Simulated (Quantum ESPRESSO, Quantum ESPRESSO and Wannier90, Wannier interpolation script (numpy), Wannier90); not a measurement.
**Mo: Hall response under strain**

Aim: follow the Hall conductivities of Mo as the cell is strained.

Method: PBE, plane waves, spinors with spin–orbit coupling; Wannier interpolation, in Quantum ESPRESSO and Wannier90.

## Step 1: The structure

Symmetry: Im-3m, No. 229, cubic system. The conventional cell has a = 3.147 Å, b = 3.147 Å, c = 3.147 Å, α = 90.00°, β = 90.00°, γ = 90.00°. Nearest to Mo lie 8 Mo at 2.73 Å.

The cell is taken from the Crystallography Open Database. 

## Step 2: SCF on spinors, Quantum ESPRESSO

Without spin–orbit coupling the spin Hall conductivity of a non-magnetic crystal vanishes, so the run uses two-component states. It also sets the energy scale for the windows of the Wannier step.

The input, scf.in:

```
&control
  calculation = 'scf', prefix = 'w', outdir = './tmp', pseudo_dir = './pseudo'
/
&system
  ibrav = 0, nat = 1, ntyp = 1
  ecutwfc = 68
  occupations = 'smearing', smearing = 'fd', degauss = 0.003675
  nbnd = 29
  noncolin = .true., lspinorb = .true.
/
&electrons
  conv_thr = 1e-09, mixing_beta = 0.4, mixing_mode = 'plain', electron_maxstep = 100
/
CELL_PARAMETERS angstrom
 -1.57341500 1.57341500 1.57341500
 1.57341500 -1.57341500 1.57341500
 1.57341500 1.57341500 -1.57341500
ATOMIC_SPECIES
 Mo 1.0 Mo.upf
ATOMIC_POSITIONS crystal
 Mo 0.00000000 0.00000000 0.00000000
K_POINTS automatic
 9 9 9 0 0 0
```

On the command line:

```sh
> OMP_NUM_THREADS=1 mpirun -n 4 pw.x -nk 4 -in scf.in > scf.out
```

The program printed:

```text
[excerpt: banner, timings and solver notes left out]
Program PWSCF v.7.5 starts
     bravais-lattice index     =            0
     lattice parameter (alat)  =       5.1499  a.u.
     unit-cell volume          =     105.1445 (a.u.)^3
     number of atoms/cell      =            1
     number of atomic types    =            1
     number of electrons       =        14.00
     number of Kohn-Sham states=           29
[...]
Called by electrons:
     Called by c_bands:
     Called by *egterg:
     Called by h_psi:
                                        0.00s GPU  (     295 calls)
     General routines
     Parallel routines
=------------------------------------------------------------------------------=
   JOB DONE.
=------------------------------------------------------------------------------=
=------------------------------------------------------------------------------=
   JOB DONE.
=------------------------------------------------------------------------------=
[key lines of the parts left out:]
!    total energy              =    -140.54741425 Ry
the Fermi energy is    21.4331 ev
convergence has been achieved in   8 iterations
```

Wall time 7 s (4 MPI ranks of Arm Neoverse V2, shared host).

Numbers from this step:

| Quantity | Value |
| --- | --- |
| Fermi energy | 21.43 eV |

The run, held to time reversal, converged; its Fermi energy lies at 21.43 eV on this program's zero.

## Step 3: States on the Wannier mesh

This interface needs every point of a uniform mesh, without symmetry, and many empty states for the outer window.

The input, nscf.in:

```
&control
  calculation = 'nscf', prefix = 'w', outdir = './tmp', pseudo_dir = './pseudo', verbosity = 'low'
/
&system
  ibrav = 0, nat = 1, ntyp = 1
  ecutwfc = 68
  occupations = 'smearing', smearing = 'fd', degauss = 0.003675
  nbnd = 46
  noncolin = .true., lspinorb = .true.
  nosym = .true., noinv = .true.
/
&electrons
  conv_thr = 1e-09, mixing_beta = 0.4, mixing_mode = 'plain', electron_maxstep = 100, diago_full_acc = .true.
/
CELL_PARAMETERS angstrom
 -1.57341500 1.57341500 1.57341500
 1.57341500 -1.57341500 1.57341500
 1.57341500 1.57341500 -1.57341500
ATOMIC_SPECIES
 Mo 1.0 Mo.upf
ATOMIC_POSITIONS crystal
 Mo 0.00000000 0.00000000 0.00000000
K_POINTS crystal
216
 0.0000000000 0.0000000000 0.0000000000 0.00462963
 0.0000000000 0.0000000000 0.1666666667 0.00462963
 0.0000000000 0.0000000000 0.3333333333 0.00462963
 ... (the rest of the uniform mesh)
```

On the command line:

```sh
> OMP_NUM_THREADS=1 mpirun -n 4 pw.x -nk 4 -in nscf.in > nscf.out
```

The program printed:

```text
[excerpt: banner, timings and solver notes left out]
[banner, memory and clock lines left out]
     bravais-lattice index     =            0
     lattice parameter (alat)  =       5.1499  a.u.
     unit-cell volume          =     105.1445 (a.u.)^3
     number of atoms/cell      =            1
     number of atomic types    =            1
     number of electrons       =        14.00
     number of Kohn-Sham states=           46
     kinetic-energy cutoff     =      68.0000  Ry
     charge density cutoff     =     272.0000  Ry
[...]
Dense  grid:     7935 G-vectors     FFT dimensions: (  27,  27,  27)
     The potential is recalculated from file :
     ./tmp/w.save/charge-density
     Starting wfcs are   20 randomized atomic wfcs +   26 random wfcs
     Band Structure Calculation
     End of band structure calculation
     Number of k-points >= 100: set verbosity='high' to print the bands.
     the Fermi energy is    21.4245 ev
     (compare with:    21.4331 eV, computed in scf)
     XML data file, pseudopotentials, collected wavefunctions
                                        0.00s GPU  (    1898 calls)
                                        0.00s GPU  (    1898 calls)
```

Run time: 59 s. Hardware: 4 MPI ranks; 3.9 min of CPU time.

## Step 4: The interface to Wannier90

Overlaps between neighbouring points give spreads and the position operator; the spin matrices serve the spin current.

The input, pw2wan.in:

```
&inputpp
  outdir = './tmp', prefix = 'w', seedname = 'w'
  write_mmn = .true., write_amn = .true., write_spn = .true., spn_formatted = .true.
/
```

On the command line:

```sh
> OMP_NUM_THREADS=1 mpirun -n 4 pw2wannier90.x -in pw2wan.in > pw2wannier90.out
```

The program printed:

```text
[excerpt: banner, timings and solver notes left out]
[banner, memory and clock lines left out]
     Reading nscf_save data
     ./tmp/w.save/
     IMPORTANT: XC functional enforced from input :
     Exchange-correlation= PBE
                           (   1   4   3   4   0   0   0)
     Any further DFT definition will be discarded
     Please, verify this is what you really want
     Reading collected, re-writing distributed wavefunctions
      Spin CASE ( non-collinear )
  Wannier mode is: standalone
  -----------------
  *** Reading nnkp
  -----------------
[...]
0.000000    0.000000    0.000000  1  1  1    1.000000
[... cut ...]
  *** Compute  A projections
  Number of local k points =      216
  AMN calculated
  ---------------
  *** Compute  M
  ---------------
  Number of local k points =      216
  MMN calculated
  ------------------
  *** Compute  Spin
  ------------------
  Number of local k points =      216
  SPIN calculated
  *** Orbital terms are not computed
  *** SHC terms are not computed
  ----------------
  *** Write bands
  ----------------
  *** Plot info is not printed
  *** Parity info is not printed
  ------------
  *** Stop pp
  ------------
     Internal routines:
     Internal routines:
```

Run time: 20 s. Hardware: 4 MPI ranks.

## Step 5: Wannier90

The subspace is chosen for smoothness across the zone with the frozen states kept; with no localisation steps the functions are the projections of the trial orbitals on that subspace.

The input, w.win:

```
num_wann = 18
num_bands = 38
exclude_bands = 1-8
dis_win_max = 62.33
dis_froz_max = 24.43
dis_num_iter = 40
dis_conv_tol = 1e-7
dis_mix_ratio = 0.8
num_iter = 0
conv_tol = 1e-6
conv_window = 4
num_print_cycles = 50
guiding_centres = true
spinors = true
spn_formatted = true
write_u_matrices = true
begin projections
f=0.000000,0.000000,0.000000:s;p;d
end projections
begin unit_cell_cart
ang
 -1.57341500 1.57341500 1.57341500
 1.57341500 -1.57341500 1.57341500
 1.57341500 1.57341500 -1.57341500
end unit_cell_cart
begin atoms_frac
Mo 0.00000000 0.00000000 0.00000000
end atoms_frac
mp_grid = 6 6 6
begin kpoints
 0.0000000000 0.0000000000 0.0000000000
 0.0000000000 0.0000000000 0.1666666667
 0.0000000000 0.0000000000 0.3333333333
 ... (the rest of the uniform mesh)
end kpoints
```

On the command line:

```sh
> OMP_NUM_THREADS=1 mpirun -n 4 wannier90.x w > wannier90.out
```

The program printed:

```text
[excerpt: banners, tables of k-points and intermediate centres left out]
                                    SYSTEM
                                    ------
                              Lattice Vectors (Ang)
                    a_1    -1.573415   1.573415   1.573415
                    a_2     1.573415  -1.573415   1.573415
                    a_3     1.573415   1.573415  -1.573415
                   Unit Cell Volume:      15.58080  (Ang^3)
                        Reciprocal-Space Vectors (Ang^-1)
                    b_1     0.000000   1.996671   1.996671
[...]
 All done: wannier90 exiting
```

Wannier90's subspace iteration was stopped at its cap, which is common practice; the check of the interpolation is the first test of the model.

This step gave:

| Property | Result |
| --- | --- |
| gauge-invariant spread | 16.47 Å² |
| diagonal spread | 2.89e-4 Å² |
| off-diagonal spread | 11.33 Å² |
| total spread | 27.80 Å² |

Interpolated by postw90 (geninterp) along a path through the zone, the model misses the run's bands near the Fermi energy by 9.4 meV r.m.s. (43 meV at most).

## Step 6: Interpolation on dense meshes

The spin Berry curvature peaks sharply where spin–orbit coupling splits states near the Fermi energy, so the sum is repeated on finer meshes, and a temperature smooths the occupation step.

A script takes Wannier90's subspace and gauge as they are, with no iterations of its own, and reads the exact spin matrices. Pairs of states closer than 0.02 eV are damped in the spin and orbital sums (the key broadening serves the optics alone). Meshes are rounded to multiples of the Wannier mesh, and the results are averaged over the point group, which imposes its zeros and equalities. 

The input, berry.in:

```
seed = w
model = wannier90
reduce_mesh = true
fermi_energy = 21.43306
temperature = 300
threads = 4
electrons = 6
meshes = 42 42 42  96 96 96  144 144 144
outer_window = 14.02 62.33
frozen_window = 14.02 24.43
broadening = 0.05
```

On the command line:

```sh
> python berry.py berry.in
```

The program printed:

```text
Wannier interpolation of Berry-phase quantities

 bands 38, functions 18, k-points 216 (6 6 6), neighbours 12
 states in the outer window: 30 to 36; frozen: 4 to 12
 subspace: Omega_I = 16.4687 A^2 [...]; least singular value of the projections 5.23e-02; [...]; share on the trial orbitals 0.9800
 total spread 27.7977 A^2
   n      centre (A)                     spread (A^2)
   1    0.0000    0.0000    0.0000     2.2161
   2    0.0000    0.0000    0.0000     2.2161
   3    0.0000    0.0000    0.0000     2.2954
   4    0.0000    0.0000    0.0000     2.2954
   5    0.0000    0.0000    0.0000     2.2955
   6    0.0000    0.0000    0.0000     2.2955
[...]
sums are averaged over 96 operations of the point group (48 with time reversal)
 Fermi level of the model for 6 electrons at 300 K: 21.4826 eV (+50 meV from the typed one)
 model ready after 4 s

 anomalous Hall conductivity at the Fermi level (S/cm)
   mesh            T = 0: yz          zx          xy    |  T: yz          zx          xy       seconds   points summed
   42   42   42          0.0         0.0         0.0  |         0.0         0.0         0.0       9.9     74088
   96   96   96          0.0         0.0         0.0  |         0.0         0.0         0.0       4.4     31320
  144  144  144          0.0         0.0         0.0  |         0.0         0.0         0.0      11.7     89208
 mesh 42 42 42: spin Hall z:xy x:yz y:zx    -260.3    -260.3    -260.3; orbital    5269.2    5269.2    5269.2; Nernst   0.000   0.000   0.000
 mesh 96 96 96: spin Hall z:xy x:yz y:zx    -262.1    -262.1    -262.1; orbital    5272.0    5272.0    5272.0; Nernst   0.000   0.000   0.000
 mesh 144 144 144: spin Hall z:xy x:yz y:zx    -262.9    -262.9    -262.9; orbital    5270.3    5270.3    5270.3; Nernst   0.000   0.000   0.000
 largest part removed by the averaging on the shifted mesh 42 42 42 (noise of model and mesh): ahc 0, shc 4, ohc 65

 at the Fermi level, T = 300 K: states below 6.001, density of states 0.581 /eV a cell
[...]
plasma energies xx yy zz (eV):    8.482    8.482    8.482
[...]
spin Hall conductivity ((hbar/e) S/cm); rows current, columns field
   x         0.0        0.0        0.0
             0.0        0.0     -262.9
             0.0      262.9        0.0
   y         0.0        0.0      262.9
             0.0        0.0        0.0
          -262.9        0.0        0.0
   z         0.0     -262.9        0.0
           262.9        0.0        0.0
             0.0        0.0        0.0
 orbital (atom-centred) Hall conductivity ((hbar/e) S/cm); rows current, columns field
   x         0.0        0.0        0.0
             0.0        0.0     5270.3
             0.0    -5270.3        0.0
   y         0.0        0.0    -5270.3
             0.0        0.0        0.0
          5270.3        0.0        0.0
   z         0.0     5270.3        0.0
         -5270.3        0.0        0.0
             0.0        0.0        0.0
[...]
done after 30 s
```

Elapsed: 30 s, on 4 threads; peak memory 0.34 GiB.

Counting electrons on the dense mesh moves the Fermi energy by +50 meV from the typed one; the mesh and smearing of the self-consistent run and the miss of the model all enter. All sums of the script use the moved value.

The model follows the run's bands within 1.5 eV of the Fermi energy to 9.4 meV r.m.s. and 43 meV at worst, inside the 50 and 400 meV that were set as limits.

On the meshes from coarse to fine the spin Hall component z:xy at 300 K reads -260, -262 and -263 (hbar/e) S/cm. The last step changes it by under 1 %, so at the Fermi energy the sum has settled for this model.

T = 300 K, mesh [144, 144, 144]. Spin Hall conductivity, z:xy = x:yz = y:zx against shift of the Fermi energy, zero at the neutral filling:

shift of the Fermi energy (eV), spin Hall conductivity, z:xy = x:yz = y:zx ((hbar/e) S/cm) and a bar from the least value:
```
    -1.50       -287 #######
    -1.40       -357 ###
    -1.30       -335 ####
    -1.20       -383 ##
    -1.10       -418 
    -1.00       -404 #
    -0.90       -382 ##
    -0.80       -364 ###
    -0.65       -343 ####
    -0.55       -327 #####
    -0.45       -307 ######
    -0.35       -292 ######
    -0.25       -281 #######
    -0.15       -273 #######
    -0.05       -266 ########
     0.00       -263 ########
     0.05       -260 ########
     0.15       -254 ########
     0.25       -244 #########
     0.35       -234 #########
     0.45       -226 ##########
     0.55       -220 ##########
     0.65       -214 ##########
     0.80       -206 ###########
     0.90       -200 ###########
     1.00       -190 ############
     1.10       -177 ############
     1.20       -179 ############
     1.30       -109 ################
     1.40         93 ##########################
     1.50        176 ##############################
```

## Step 7: Self-consistent run, Quantum ESPRESSO

The cell is changed (volume strain -0.080, counted from the unstrained cell), and the chain is run anew.

The cell differs from the one that the last finished run ended in (a 2.725 → 2.651 Å, b 2.725 → 2.651 Å, c 2.725 → 2.651 Å).

Changes to scf.in since step 2:

```diff
@@ -14,5 +14,5 @@
 CELL_PARAMETERS angstrom
- -1.57341500 1.57341500 1.57341500
- 1.57341500 -1.57341500 1.57341500
- 1.57341500 1.57341500 -1.57341500
+ -1.53028585 1.53028585 1.53028585
+ 1.53028585 -1.53028585 1.53028585
+ 1.53028585 1.53028585 -1.53028585
 ATOMIC_SPECIES
@@ -22,2 +22,2 @@
 K_POINTS automatic
- 9 9 9 0 0 0
+ 10 10 10 0 0 0
```

On the command line:

```sh
> OMP_NUM_THREADS=1 mpirun -n 4 pw.x -nk 4 -in scf.in > scf.out
```

The program printed:

```text
[excerpt: banner, timings and solver notes left out]
[banner, memory and clock lines left out]
     bravais-lattice index     =            0
     lattice parameter (alat)  =       5.0088  a.u.
     unit-cell volume          =      96.7329 (a.u.)^3
     number of atoms/cell      =            1
     number of atomic types    =            1
     number of electrons       =        14.00
     number of Kohn-Sham states=           29
[...]
The total energy is F=E-TS. E is the sum of the following terms:
     one-electron contribution =     -12.92495532 Ry
     hartree contribution      =      16.47287636 Ry
     xc contribution           =     -20.75443676 Ry
     ewald contribution        =    -123.32881589 Ry
     convergence has been achieved in   8 iterations
     XML data file, charge density, pseudopotentials, collected wavefunctions
                                        0.00s GPU  (     405 calls)
                                        0.00s GPU  (     405 calls)
[key lines of the parts left out:]
!    total energy              =    -140.53582000 Ry
the Fermi energy is    23.7670 ev
```

Wall time 9.3 s (4 MPI ranks).

Read from the output:

- Fermi energy: 23.77 eV

The run, held to time reversal, converged; its Fermi energy lies at 23.77 eV on this program's zero.

## Step 8: Wannier90

Wannier90 is run for this member, with no localisation steps.

Changes to w.win since step 5:

```diff
@@ -3,4 +3,4 @@
 exclude_bands = 1-8
-dis_win_max = 62.33
-dis_froz_max = 24.43
+dis_win_max = 66.18
+dis_froz_max = 26.77
 dis_num_iter = 40
@@ -21,5 +21,5 @@
 ang
- -1.57341500 1.57341500 1.57341500
- 1.57341500 -1.57341500 1.57341500
- 1.57341500 1.57341500 -1.57341500
+ -1.53028585 1.53028585 1.53028585
+ 1.53028585 -1.53028585 1.53028585
+ 1.53028585 1.53028585 -1.53028585
 end unit_cell_cart
```

On the command line:

```sh
> OMP_NUM_THREADS=1 mpirun -n 4 wannier90.x w > wannier90.out
```

The program printed:

```text
[excerpt: banners, tables of k-points and intermediate centres left out]
                                    SYSTEM
                                    ------
                              Lattice Vectors (Ang)
                    a_1    -1.530286   1.530286   1.530286
                    a_2     1.530286  -1.530286   1.530286
                    a_3     1.530286   1.530286  -1.530286
                   Unit Cell Volume:      14.33434  (Ang^3)
                        Reciprocal-Space Vectors (Ang^-1)
                    b_1    -0.000000   2.052945   2.052945
[...]
 All done: wannier90 exiting
```

Wannier90's subspace iteration was stopped at its cap, which is common practice; the check of the interpolation is the first test of the model.

Read from the output:

| Property | Result |
| --- | --- |
| gauge-invariant spread | 16.24 Å² |
| diagonal spread | 3.57e-4 Å² |
| off-diagonal spread | 11.21 Å² |
| total spread | 27.45 Å² |

Interpolated by postw90 (geninterp) along a path through the zone, the model misses the run's bands near the Fermi energy by 15 meV r.m.s. (51 meV at most).

[end of part 1 of 2]

[Logs and program files are shortened in this print: banners, set-up blocks, solver, clock and traceback lines can be left out without a mark of their own.]

[Logs are printed without paths, hosts, clocks, repeated set-up lines and the standing remarks that a program may print on its own settings, such as how far it seeks lower states.]

[Hosts, paths, dates, database ids (printed as entryN), source tags and the programs' standing remarks are cut or masked in the printed files.]

[Where a cell is said to come from a database of computed structures, the database is the Materials Project.]

[Lattice constants of own cells that a recipe calls measured were typed without a cited source.]
